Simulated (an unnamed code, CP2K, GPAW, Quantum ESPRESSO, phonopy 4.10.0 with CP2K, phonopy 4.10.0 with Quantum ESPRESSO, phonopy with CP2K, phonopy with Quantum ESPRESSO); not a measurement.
## Ta (Im-3m): bases and programs for finite displacements

How far do programs and bases agree on the phonons of Ta (Im-3m)?

Calculated with Quantum ESPRESSO 7.5; DFT PBE, plane waves, GBRV ultrasoft pseudopotentials (first level).

## 1. The starting structure

The structure is cubic, space group Im-3m (No. 229). Conventional cell: a = 3.303 Å, b = 3.303 Å, c = 3.303 Å, α = 90.00°, β = 90.00°, γ = 90.00°. Nearest to Ta lie 8 Ta at 2.86 Å.

Structure file:

```cif
data_structure
_symmetry_space_group_name_H-M 'P 1'
_symmetry_Int_Tables_number 1
_cell_length_a 2.8601
_cell_length_b 2.8601
_cell_length_c 2.8601
_cell_angle_alpha 70.529
_cell_angle_beta 109.471
_cell_angle_gamma 70.529
_cell_volume 18.01
loop_
_atom_site_label
_atom_site_type_symbol
_atom_site_fract_x
_atom_site_fract_y
_atom_site_fract_z
_atom_site_occupancy
Ta1 Ta 0.00000 0.00000 0.00000 1
```

## 2. A probe with smearing

A cheap run with smearing and empty bands tells whether the crystal has a gap, which sets the smearing width and the k meshes later on.

This step: DFT PBE, scalar-relativistic, plane waves, PAW; PAW set soft_1 (unnamed code).

input.yaml

```yaml
crystal:
  lattice:
    - [1.65128, 1.65128, 1.65128]
    - [-1.65128, 1.65128, 1.65128]
    - [-1.65128, -1.65128, 1.65128]
  atoms:
    - { symbol: Ta, position: [0.0, 0.0, 0.0] }
kpoints:
  mp_grid: { grid: [8, 8, 8] }
hamiltonian:
  xc: pbe
  pseudopotentials: { kind: paw, paw: { folder: soft_1 } }
scf:
  occupations: { method: gaussian, width: 0.1 }
output:
  forces: true
  stress: true
  eigenvalues: true
```

Run with:

```console
$ dft run input.yaml --threads 8 --pin off --max-ram 17408MiB --backend cpu --events-out ev --progress --plain --runs-dir out
```

Then come: relaxing the cell, Quantum ESPRESSO PBE; forces on displaced supercells, Quantum ESPRESSO PBE (own cell); from forces to phonons, Quantum ESPRESSO PBE (own cell); forces on displaced supercells, GPAW PBE szp(dzp); displaced cells, CP2K PBE DZVP-MOLOPT-SR-GTH; from forces to phonons, CP2K PBE DZVP-MOLOPT-SR-GTH; the two compared: Quantum ESPRESSO PBE GBRV ultrasoft 40 (own cell) and CP2K PBE DZVP-MOLOPT-SR-GTH 800; the ladder. Settings of the main run: X PBE, P GBRV ultrasoft, cutoff 40 Ry, smearing width 0.00735 Ry, 5×5×5 k-mesh, own relaxed cell on, 3×3×3 supercell, displacement 0.02 Å, n displaced cells 1.

Q: Predict the highest frequency, Quantum ESPRESSO PBE GBRV ultrasoft 40 (own cell).

In the first level's cell, CP2K PBE DZVP-MOLOPT-SR-GTH 800 misses Quantum ESPRESSO PBE GBRV ultrasoft 40 by 24 % of its highest frequency (root mean square). With Quantum ESPRESSO PBE, Ta is stable on the wavevectors solved, and its spectrum reaches 157 cm⁻¹. The levels ran on unlike k meshes (2×2×2 and 5×5×5), which enters the differences in a metal.

* lowest mode on the q mesh (acoustic ones at the zone centre apart) (first level): 75.4 cm⁻¹
* heat capacity at 300 K (first level): 24.3 J/(mol atoms K)
* highest frequency, Quantum ESPRESSO PBE GBRV ultrasoft 40 (own cell): 157.1 cm⁻¹
* highest frequency, CP2K PBE DZVP-MOLOPT-SR-GTH 800: 124.2 cm⁻¹

Where modes are paired by rank, a crossing of modes can hide larger changes than these shares show. No phonons were obtained from GPAW PBE szp(dzp). These are harmonic frequencies at zero temperature: anharmonic shifts and linewidths and thermal expansion are left out. Spin-orbit coupling is left out, which can matter for the heavy elements here. In a metal the frequencies hang on the k mesh and the smearing, most of all near Kohn anomalies. The q mesh stands for a supercell only 8.6 Å across, so branches between the solved wavevectors are rough. The electrons are smeared by 0.0999611 eV in the forces, which acts like an electron temperature; in a metal or semimetal, modes can move by several per cent with it and with the k mesh.

Wall times in the study that this comes from, which may hold more runs than are used here (PBE, Ta), on shared hosts:

| program | run | atoms | k-mesh | cutoff | basis | supercell | hardware | wall time |
| --- | --- | --- | --- | --- | --- | --- | --- | --- |
| unnamed code | SCF | 1 | 8×8×8 | 420 eV | – | – | 8 threads of AMD EPYC 9B14 (Zen 4) | 0.19 s |

[Host names and launcher messages were left out of these logs when they were recorded.]

[Logs are printed without paths, hosts, clocks, repeated set-up lines and the standing remarks that a program may print on its own settings, such as how far it seeks lower states.]

[Hosts, paths, dates, database ids (printed as entryN), source tags and the programs' standing remarks are cut or masked in the printed files.]
